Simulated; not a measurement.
## MgSc2S4 (Fd-3m): C_S, q = 0

Wanted: the geometry of C_S at charge 0 in MgSc2S4 (Fd-3m), and the states that it brings. We take a cell of 56 host atoms with 1 S taken out and 1 C put in.

Main program and level: unnamed code; plane-wave PAW DFT, PBEsol; relaxation and single points of a defect supercell.

## 1. Starting point

The cell holds 56 atoms: 8 Mg, 16 Sc, 31 S and 1 C. Its edges and angles: a = 10.581 Å, b = 10.581 Å, c = 10.581 Å, α = 90.0°, β = 90.0°, γ = 90.0°. It derives from MgSc2S4 (space group Fd-3m). Nearest the centre at fractional (0.383, 0.617, 0.617): C26 at 0.00 Å, Mg6 at 2.44 Å, Sc12 at 2.56 Å, Sc13 at 2.56 Å, Sc18 at 2.56 Å, S55 at 3.50 Å, S41 at 3.50 Å, S40 at 3.50 Å.

Screening for the image-charge correction: ε∞ = 6.61, ε0 = 15.67, from a response run on this crystal (DFPT, PBEsol) at that run's own cell.

The cell's shortest repeat is 10.6 Å.

## 2. Relaxing the atoms, PBEsol

Each atom starts 0.05 Å or so off its site in a random direction: a symmetric start keeps its symmetry, and would miss off-centre moves and Jahn–Teller distortions. Forces are taken at one point at (¼, ¼, ¼).

A first try with fixed occupations did not converge (60 cycles in all, 33 s). This run has a Fermi–Dirac width of 0.01 eV.

Input file q0.relax_smeared/input.yaml:

```yaml
crystal:
  lattice:
    - [10.58071308, 0.0, 0.0]
    - [0.0, 10.58071308, 0.0]
    - [0.0, 0.0, 10.58071308]
  atoms:
    - { symbol: Mg, position: [0.0, 0.0, 0.0] }
    - { symbol: Mg, position: [0.0, 0.5, 0.5] }
    - { symbol: Mg, position: [0.5, 0.0, 0.5] }
    - { symbol: Mg, position: [0.5, 0.5, 0.0] }
    - { symbol: Mg, position: [0.25, 0.25, 0.25] }
    - { symbol: Mg, position: [0.25, 0.75, 0.75] }
    - { symbol: Mg, position: [0.75, 0.25, 0.75] }
    - { symbol: Mg, position: [0.75, 0.75, 0.25] }
    - { symbol: Sc, position: [0.125, 0.125, 0.625] }
    - { symbol: Sc, position: [0.125, 0.625, 0.125] }
    - { symbol: Sc, position: [0.625, 0.125, 0.125] }
    - { symbol: Sc, position: [0.625, 0.625, 0.625] }
    - { symbol: Sc, position: [0.375, 0.375, 0.625] }
    - { symbol: Sc, position: [0.375, 0.875, 0.125] }
    - { symbol: Sc, position: [0.875, 0.375, 0.125] }
    - { symbol: Sc, position: [0.875, 0.875, 0.625] }
    - { symbol: Sc, position: [0.375, 0.125, 0.875] }
    - { symbol: Sc, position: [0.375, 0.625, 0.375] }
    - { symbol: Sc, position: [0.875, 0.125, 0.375] }
    - { symbol: Sc, position: [0.875, 0.625, 0.875] }
    - { symbol: Sc, position: [0.125, 0.375, 0.875] }
    - { symbol: Sc, position: [0.125, 0.875, 0.375] }
    - { symbol: Sc, position: [0.625, 0.375, 0.375] }
    - { symbol: Sc, position: [0.625, 0.875, 0.875] }
    - { symbol: S, position: [0.38308278, 0.11691722, 0.11691722] }
    - { symbol: C, position: [0.38308278, 0.61691722, 0.61691722] }
    - { symbol: S, position: [0.88308278, 0.11691722, 0.61691722] }
    - { symbol: S, position: [0.88308278, 0.61691722, 0.11691722] }
    - { symbol: S, position: [0.36691722, 0.36691722, 0.86691722] }
    - { symbol: S, position: [0.36691722, 0.86691722, 0.36691722] }
    - { symbol: S, position: [0.86691722, 0.36691722, 0.36691722] }
    - { symbol: S, position: [0.86691722, 0.86691722, 0.86691722] }
    - { symbol: S, position: [0.36691722, 0.13308278, 0.63308278] }
    - { symbol: S, position: [0.36691722, 0.63308278, 0.13308278] }
    - { symbol: S, position: [0.86691722, 0.13308278, 0.13308278] }
    - { symbol: S, position: [0.86691722, 0.63308278, 0.63308278] }
    - { symbol: S, position: [0.11691722, 0.11691722, 0.38308278] }
    - { symbol: S, position: [0.11691722, 0.61691722, 0.88308278] }
    - { symbol: S, position: [0.61691722, 0.11691722, 0.88308278] }
    - { symbol: S, position: [0.61691722, 0.61691722, 0.38308278] }
    - { symbol: S, position: [0.38308278, 0.38308278, 0.38308278] }
    - { symbol: S, position: [0.38308278, 0.88308278, 0.88308278] }
    - { symbol: S, position: [0.88308278, 0.38308278, 0.88308278] }
    - { symbol: S, position: [0.88308278, 0.88308278, 0.38308278] }
    - { symbol: S, position: [0.13308278, 0.36691722, 0.63308278] }
    - { symbol: S, position: [0.13308278, 0.86691722, 0.13308278] }
    - { symbol: S, position: [0.63308278, 0.36691722, 0.13308278] }
    - { symbol: S, position: [0.63308278, 0.86691722, 0.63308278] }
    - { symbol: S, position: [0.13308278, 0.13308278, 0.86691722] }
    - { symbol: S, position: [0.13308278, 0.63308278, 0.36691722] }
    - { symbol: S, position: [0.63308278, 0.13308278, 0.36691722] }
    - { symbol: S, position: [0.63308278, 0.63308278, 0.86691722] }
    - { symbol: S, position: [0.11691722, 0.38308278, 0.11691722] }
    - { symbol: S, position: [0.11691722, 0.88308278, 0.61691722] }
    - { symbol: S, position: [0.61691722, 0.38308278, 0.61691722] }
    - { symbol: S, position: [0.61691722, 0.88308278, 0.11691722] }
  host:
    repeats: [1, 1, 1]
    atoms:
      - { symbol: Mg, position: [0.0, 0.0, 0.0] }
      - { symbol: Mg, position: [0.0, 0.5, 0.5] }
      # ... 54 more atoms of the perfect host
basis:
  ecutwfc: 420
  xc_grid: 2
hamiltonian:
  xc: pbesol
kpoints:
  mp_grid: { grid: [1, 1, 1], shift: [0.25, 0.25, 0.25] }
scf:
  occupations: { method: fermi_dirac, width: 0.01 }
  max_iter: 60
output:
  forces: true
  charged_corrections:
    epsilon: 6.61
    static_epsilon: 15.67
    defect_position: [0.383083, 0.616917, 0.616917]
relax:
  f_tol: 0.02
  max_steps: 80
  random_displacement: { amplitude: 0.05, seed: 5923 }
checkpoint:
  write: "../q0.relax_smeared.run"
  compress: false
  write_wavefunctions: true
  write_every: 100000
```

The run is started by

```sh
dft run input.yaml --threads 4 --pin off --max-ram 7536MiB --backend cpu --events-out ev --progress --plain --runs-dir out
```

Numbers of over 12 decimals in the logs are rounded to 6 here.

The log of the run:

```text
[... repeated set-up lines and file paths are left out, and long positions are rounded to six places ...]
Engine: dft, x86_64-unknown-linux-gnu
Pseudopotentials: kind: paw
Pseudopotential: Mg, paw, valence charge 10, recommended cutoff 420 eV (normal), Mg.paw
Pseudopotential: Sc, paw, valence charge 11, recommended cutoff 420 eV (normal), Sc.paw
Pseudopotential: S, paw, valence charge 6, recommended cutoff 420 eV (normal), S.paw
Pseudopotential: C, paw, valence charge 4, recommended cutoff 420 eV (normal), C.paw
Functional definition: PBEsol
  exchange = pbesol_x
  correlation = pbesol_c
Crystal: 56 atoms, lattice volume = 1184.527 Å³
Basis set: ecut = 420 eV, 23031 PW (Γ), exchange–correlation on 144×144×144 points (8 copies of the dense FFT grid, shifted against one another)
Bands: 279, of which v1, the nominal top of the filled ones, is band 223 counted from 1 (222 counted from 0)
Symmetry: 1 space group operations
k-points: 1
Non-local potential: Mg, projectors of the file, l = 0: 3, l = 1: 2, l = 2: 1
Non-local potential: Sc, projectors of the file, l = 0: 3, l = 1: 2, l = 2: 3, l = 3: 1
Non-local potential: S, projectors of the file, l = 0: 2, l = 1: 2, l = 2: 2
Non-local potential: C, projectors of the file, l = 0: 2, l = 1: 2, l = 2: 1
PAW form: soft (Blöchl's): semilocal exchange-correlation on the pseudo side does not see the compensation charge
PAW frozen core: Mg, regenerated for the run's functional, and the local potential with it (the file was generated under x = pbe(κ = 0.804, μ = 0.219515), c = pbe(β = 0.066725))
PAW frozen core: Sc, regenerated for the run's functional, and the local potential with it (the file was generated under x = pbe(κ = 0.804, μ = 0.219515), c = pbe(β = 0.066725))
PAW frozen core: S, regenerated for the run's functional, and the local potential with it (the file was generated under x = pbe(κ = 0.804, μ = 0.219515), c = pbe(β = 0.066725))
PAW frozen core: C, regenerated for the run's functional, and the local potential with it (the file was generated under x = pbe(κ = 0.804, μ = 0.219515), c = pbe(β = 0.066725))
PAW one-centre angular grid: Mg, 110 points (default); XC on 64 Gauss nodes
PAW one-centre angular grid: Sc, 590 points (default); XC on 64 Gauss nodes
PAW one-centre angular grid: S, 110 points (default); XC on 64 Gauss nodes
PAW one-centre angular grid: C, 110 points (default); XC on 64 Gauss nodes
Initial density: superposition of atomic densities (neutral atoms: chi_scale 0, normalization atom), corrected by the library's trained network
Initial wavefunctions: pseudopotential atomic-orbital guess
Functional: x = pbesol(κ = 0.804, μ = 0.123457), c = pbesol(β = 0.046)
SCF iter   1: F=—  HF=-76850.898401 eV  |F-HF|=—  |Δ(HF+E_count)|=         —  Δρ=1.02e-2  dr2=1.21e0  ethr=1.77e-3  ⟨swp⟩=6.0  Hψ=1125  notcnv=0  defer=7
preconditioner: auto → LDOS  [insulator: Δε(μ)=0.063 eV  Ē_g=7.438 eV  σ=0.010 eV  W_gap=0.92  n_scr=250 (ndim 8)  ℏωp=17.2 eV  f_vac=0.022  D(μ)=15.71/eV (n_scr^D=80)  ε∞_Penn≈6.3  β→1.0]
SCF iter   2: F=—  HF=-76851.386383 eV  |F-HF|=—  |Δ(HF+E_count)|=   4.88e-1  Δρ=1.87e-2  dr2=3.25e0  ethr=2.72e-4  ⟨swp⟩=3.0  Hψ=460  notcnv=0  defer=49  recentre
SCF iter   3: F=—  HF=-76850.770026 eV  |F-HF|=—  |Δ(HF+E_count)|=   6.16e-1  Δρ=1.09e-2  dr2=9.22e-1  ethr=2.72e-4  ⟨swp⟩=3.0  Hψ=363  notcnv=0  defer=49
SCF iter   4: F=—  HF=-76850.736955 eV  |F-HF|=—  |Δ(HF+E_count)|=   3.31e-2  Δρ=7.17e-3  dr2=4.51e-1  ethr=2.07e-4  ⟨swp⟩=2.0  Hψ=418  notcnv=0  defer=49
SCF iter   5: F=—  HF=-76850.716863 eV  |F-HF|=—  |Δ(HF+E_count)|=   2.01e-2  Δρ=3.54e-3  dr2=9.76e-2  ethr=1.01e-4  ⟨swp⟩=2.0  Hψ=333  notcnv=0  defer=49
SCF iter   6: F=—  HF=-76850.715145 eV  |F-HF|=—  |Δ(HF+E_count)|=   1.72e-3  Δρ=2.13e-3  dr2=3.58e-2  ethr=2.19e-5  ⟨swp⟩=1.0  Hψ=321  notcnv=0  defer=49
SCF iter   7: F=—  HF=-76850.714167 eV  |F-HF|=—  |Δ(HF+E_count)|=   9.78e-4  Δρ=3.95e-4  dr2=1.35e-3  ethr=8.03e-6  ⟨swp⟩=1.0  Hψ=230  notcnv=0  defer=49
SCF iter   8: F=—  HF=-76850.714877 eV  |F-HF|=—  |Δ(HF+E_count)|=   7.10e-4  Δρ=4.03e-4  dr2=1.26e-3  ethr=3.03e-7  ⟨swp⟩=2.0  Hψ=327  notcnv=0  defer=49
SCF iter   9: F=—  HF=-76850.714897 eV  |F-HF|=—  |Δ(HF+E_count)|=   1.95e-5  Δρ=2.84e-4  dr2=6.48e-4  ethr=2.82e-7  ⟨swp⟩=1.0  Hψ=230  notcnv=0  defer=49
SCF iter  10: F=—  HF=-76850.714908 eV  |F-HF|=—  |Δ(HF+E_count)|=   1.09e-5  Δρ=8.51e-5  dr2=6.05e-5  ethr=1.45e-7  ⟨swp⟩=1.0  Hψ=230  notcnv=0  defer=49
SCF iter  11: F=-76850.714915 eV  HF=-76850.714915 eV  |F-HF|=6.02e-7  |Δ(HF+E_count)|=   7.70e-6  Δρ=1.74e-5  dr2=3.37e-6  ethr=2.24e-9  ⟨swp⟩=2.0  Hψ=893  notcnv=0
SCF 1 converged in 11 iterations: F = -76850.714915 eV  dr2 = 3.37e-6
  greatest PAW one-centre occupation: 1.000 electrons in one spin orbital (limit 2), on the Mg atom at site 0 (counted from 0), in its partial waves of l = 0
relax step   1: F+E_penalty+E_count = -76850.71491475 eV  Δ(F+E_penalty+E_count) = +0.000e0 eV  max|allowed force component| = 1.420e0 eV/Å  Δτ_max = 0.0000 Å  (11 SCF iters, dr2 threshold 1.00e-5 eV, accepted)
[... the SCF cycles and remarks between the steps are left out from here to the last step ...]
relax step   2: F+E_penalty+E_count = -76851.69673856 eV  Δ(F+E_penalty+E_count) = -9.818e-1 eV  max|allowed force component| = 5.909e-1 eV/Å  Δτ_max = 0.1949 Å  (13 SCF iters, dr2 threshold 1.00e-4 eV, accepted)
relax step   3: F+E_penalty+E_count = -76851.99539644 eV  Δ(F+E_penalty+E_count) = -2.987e-1 eV  max|allowed force component| = 3.554e-1 eV/Å  Δτ_max = 0.1868 Å  (17 SCF iters, dr2 threshold 2.18e-5 eV, accepted)
relax step   4: F+E_penalty+E_count = -76852.01656740 eV  Δ(F+E_penalty+E_count) = -2.117e-2 eV  max|allowed force component| = 2.035e-1 eV/Å  Δτ_max = 0.0273 Å  (18 SCF iters, dr2 threshold 2.19e-5 eV, accepted)
relax step   5: F+E_penalty+E_count = -76852.05109823 eV  Δ(F+E_penalty+E_count) = -3.453e-2 eV  max|allowed force component| = 7.750e-2 eV/Å  Δτ_max = 0.1172 Å  (17 SCF iters, dr2 threshold 1.36e-5 eV, accepted)
relax step   6: F+E_penalty+E_count = -76852.05377291 eV  Δ(F+E_penalty+E_count) = -2.675e-3 eV  max|allowed force component| = 1.213e-2 eV/Å  Δτ_max = 0.0131 Å  (16 SCF iters, dr2 threshold 8.71e-7 eV, accepted)
iter 1 solved again at ethr=1.37e-10 eV; its pass at ethr=3.10e-3 eV (dr2=6.13e-7 eV) is discarded
SCF iter   1: F=—  HF=-76852.054780 eV  |F-HF|=—  |Δ(HF+E_count)|=         —  Δρ=5.48e-6  dr2=6.13e-7  ethr=1.37e-10  ⟨swp⟩=1.0  Hψ=775  notcnv=0  defer=49
SCF iter   2: F=—  HF=-76852.053773 eV  |F-HF|=—  |Δ(HF+E_count)|=   1.01e-3  Δρ=6.37e-6  dr2=5.90e-7  ethr=1.37e-10  ⟨swp⟩=2.0  Hψ=454  notcnv=0  defer=49
SCF iter   3: F=—  HF=-76852.053773 eV  |F-HF|=—  |Δ(HF+E_count)|=   4.23e-9  Δρ=5.65e-6  dr2=4.86e-7  ethr=1.32e-10  ⟨swp⟩=2.0  Hψ=326  notcnv=0  defer=49
SCF iter   4: F=—  HF=-76852.053773 eV  |F-HF|=—  |Δ(HF+E_count)|=   4.19e-9  Δρ=5.30e-6  dr2=4.43e-7  ethr=1.09e-10  ⟨swp⟩=2.0  Hψ=231  notcnv=0  defer=49
SCF iter   5: F=—  HF=-76852.053773 eV  |F-HF|=—  |Δ(HF+E_count)|=   2.00e-8  Δρ=3.89e-6  dr2=2.74e-7  ethr=9.94e-11  ⟨swp⟩=2.0  Hψ=326  notcnv=0  defer=49
SCF iter   6: F=—  HF=-76852.053773 eV  |F-HF|=—  |Δ(HF+E_count)|=   1.63e-8  Δρ=3.24e-6  dr2=1.72e-7  ethr=6.15e-11  ⟨swp⟩=2.0  Hψ=326  notcnv=0  defer=49
SCF iter   7: F=—  HF=-76852.053773 eV  |F-HF|=—  |Δ(HF+E_count)|=  8.44e-10  Δρ=2.33e-6  dr2=1.20e-7  ethr=3.86e-11  ⟨swp⟩=2.0  Hψ=232  notcnv=0  defer=49
SCF iter   8: F=-76852.053773 eV  HF=-76852.053773 eV  |F-HF|=7.34e-8  |Δ(HF+E_count)|=   2.53e-9  Δρ=1.74e-6  dr2=8.52e-8  ethr=2.24e-11  ⟨swp⟩=3.0  Hψ=640  notcnv=0
SCF 7 converged in 8 iterations: F = -76852.053773 eV  dr2 = 8.52e-8
relax step   7: F+E_penalty+E_count = -76852.05377319 eV  Δ(F+E_penalty+E_count) = -2.813e-7 eV  max|allowed force component| = 1.212e-2 eV/Å  Δτ_max = 0.0000 Å  (8 SCF iters, accepted)
NSCF: frozen V_eff on 1 k-points
the band table was solved once a step of the walk had ended and its energy, with any forces and stress, was formed, with the checks that follow a solve (1080 applications of the Hamiltonian). They found nothing against the state; [...]
SCF converged after 8 iterations
Free energy (F): -76852.053773 eV
Harris-Foulkes:  -76852.053773 eV  (|F-HF|=7.34e-8)
Internal energy: -76852.034490 eV  (E = F + TS)
E sigma→0 (E₀):  -76852.044132 eV
Entropy (-TS):   -0.019283 eV (-0.344 meV/atom)
Fermi energy:    5.862564 eV
--- Per-component energies (eV) ---
  E_band       = -5851.065032
  E_kinetic    = 8208.565402
  E_local      = -33515.511245  (includes V_loc(G=0)·N_el)
  E_nonlocal   = 2974.169625
  E_hartree    = 11925.136706
  E_xc         = -4942.248115
  E_vxc        = -5163.993741  (∫ρ·V_xc dr)
  E_paw        = -35351.411226  (= ΣΔE_a)
  E_vpaw       = -2204.571333  (= ΣTr[D̂ρ^β])
  E_aug_tail   = 0.000196  (compensation charges beyond the density's cutoff)
  E_ewald      = -26155.212661
  E_core_change = 4.476828  (= ΣΔE_core)
  E_smearing   = -0.019283  (= −TS)
  E_closure    = 0.000000  (closes the sum)
  Σ components = -76852.053773   (vs F -76852.053773, Δ=0.00e0)
--- Forces (eV/Å), atoms counted from 1 ---
  atom   1  Mg    -0.00079819     0.00359308     0.00445809
  atom   2  Mg     0.01211927    -0.00586449    -0.00803265
  [... 3 atoms left out ...]
  atom   6  Mg    -0.00204616    -0.00083422    -0.00010143
  [... 5 atoms left out ...]
  atom  12  Sc     0.01002076     0.00527292     0.00423460
  atom  13  Sc     0.00612088    -0.00858166     0.00771799
  [... 4 atoms left out ...]
  atom  18  Sc     0.00353089     0.00731887     0.00005016
  [... 7 atoms left out ...]
  atom  26  C     -0.00940558     0.00892328    -0.00351688
  [... 13 atoms left out ...]
  atom  40  S     -0.00902644    -0.00586646    -0.00279966
  atom  41  S      0.00634959     0.00542093     0.00242033
  [... 3 atoms left out ...]
  atom  45  S     -0.00471800     0.00277050    -0.00153555
  [... 4 atoms left out ...]
  atom  50  S     -0.00071555    -0.00290904     0.00775240
  [... 4 atoms left out ...]
  atom  55  S     -0.00429791    -0.00494458    -0.00305840
  [... 1 atom left out ...]
  max |Σ_I F_I| component: 1.08e-4 eV/Å
--- Band table (eV) ---
  k-point 0: bands = ["-68.6186", "-68.6020", "-68.6016", "-68.5591", [... 271 left out ...] "9.9926", "9.9971", "10.0189", "10.0304"]
--- Relaxed structure (7 steps of the walk, 7 accepted, 0 SCFs on fresh bases) ---
  F+E_penalty+E_count = -76852.05377319 eV   max|allowed force component| = 1.212e-2 eV/Å
  atoms:
    - { symbol: Mg, position: [0.002194, -0.000894, -0.001439] }
    - { symbol: Mg, position: [-0.003466, 0.501979, 0.501528] }
    [... 3 atoms left out ...]
    - { symbol: Mg, position: [0.276347, 0.725258, 0.724738] }
    [... 5 atoms left out ...]
    - { symbol: Sc, position: [0.607094, 0.625596, 0.625053] }
    - { symbol: Sc, position: [0.373704, 0.395368, 0.621059] }
    [... 4 atoms left out ...]
    - { symbol: Sc, position: [0.373731, 0.621532, 0.394609] }
    [... 7 atoms left out ...]
    - { symbol: C, position: [0.396306, 0.603235, 0.602717] }
    [... 13 atoms left out ...]
    - { symbol: S, position: [0.615046, 0.617469, 0.382522] }
    - { symbol: S, position: [0.383344, 0.380349, 0.379905] }
    [... 3 atoms left out ...]
    - { symbol: S, position: [0.131206, 0.367370, 0.631888] }
    [... 4 atoms left out ...]
    - { symbol: S, position: [0.131099, 0.632367, 0.366743] }
    [... 4 atoms left out ...]
    - { symbol: S, position: [0.614997, 0.383106, 0.616945] }
    [... 1 atom left out ...]
```

It took 1.7 min on 4 threads of Intel Xeon 6975P-C (Granite Rapids), shared host; peak memory 2.1 GiB.

Step by step:

```csv
step,energy less that of the first step (eV),largest force component (eV/Å)
1,0.0000,1.4203
2,-0.9818,0.5909
3,-1.2805,0.3554
4,-1.3017,0.2035
5,-1.3362,0.0775
6,-1.3389,0.0121
7,-1.3389,0.0121
```

The atoms that moved most (Å, from the sites as typed, ahead of the random displacement, the mean shift of all atoms taken out):

```csv
atom,dx,dy,dz,length
Mg6,0.277,-0.260,-0.260,0.461
C26,0.138,-0.143,-0.143,0.245
Sc13,-0.016,0.217,-0.035,0.220
Sc18,-0.015,-0.035,0.214,0.218
Sc12,-0.191,0.008,0.008,0.192
S33,0.013,0.101,-0.009,0.102
S34,0.012,-0.009,0.099,0.100
S36,-0.084,-0.007,-0.008,0.084
```

The largest force component ends at 0.0121 eV/Å, within the tolerance of 0.02 eV/Å. The energy fell by 1.34 eV, counted from the randomly displaced start.

Neighbours of C26 at the end:

```csv
atom,distance (Å)
Sc13,2.221
Sc18,2.223
Mg6,2.224
Sc12,2.255
S55,3.287
S40,3.287
S41,3.337
S30,3.713
S29,3.714
S48,3.762
S52,3.763
S45,3.767
S50,3.769
```

(Part 1 of 2 ends here.)

[Logs are printed without paths, hosts, clocks, repeated set-up lines and the standing remarks that a program may print on its own settings, such as how far it seeks lower states.]

[Hosts, paths, dates, database ids (printed as entryN), source tags and the programs' standing remarks are cut or masked in the printed files.]

[A defect's name tells the site on which it was built; relaxed atoms can leave that site.]

[For some hosts the program warned that the k-mesh of the response run may be too coarse for force constants and the static dielectric constant; such warnings are not shown here.]
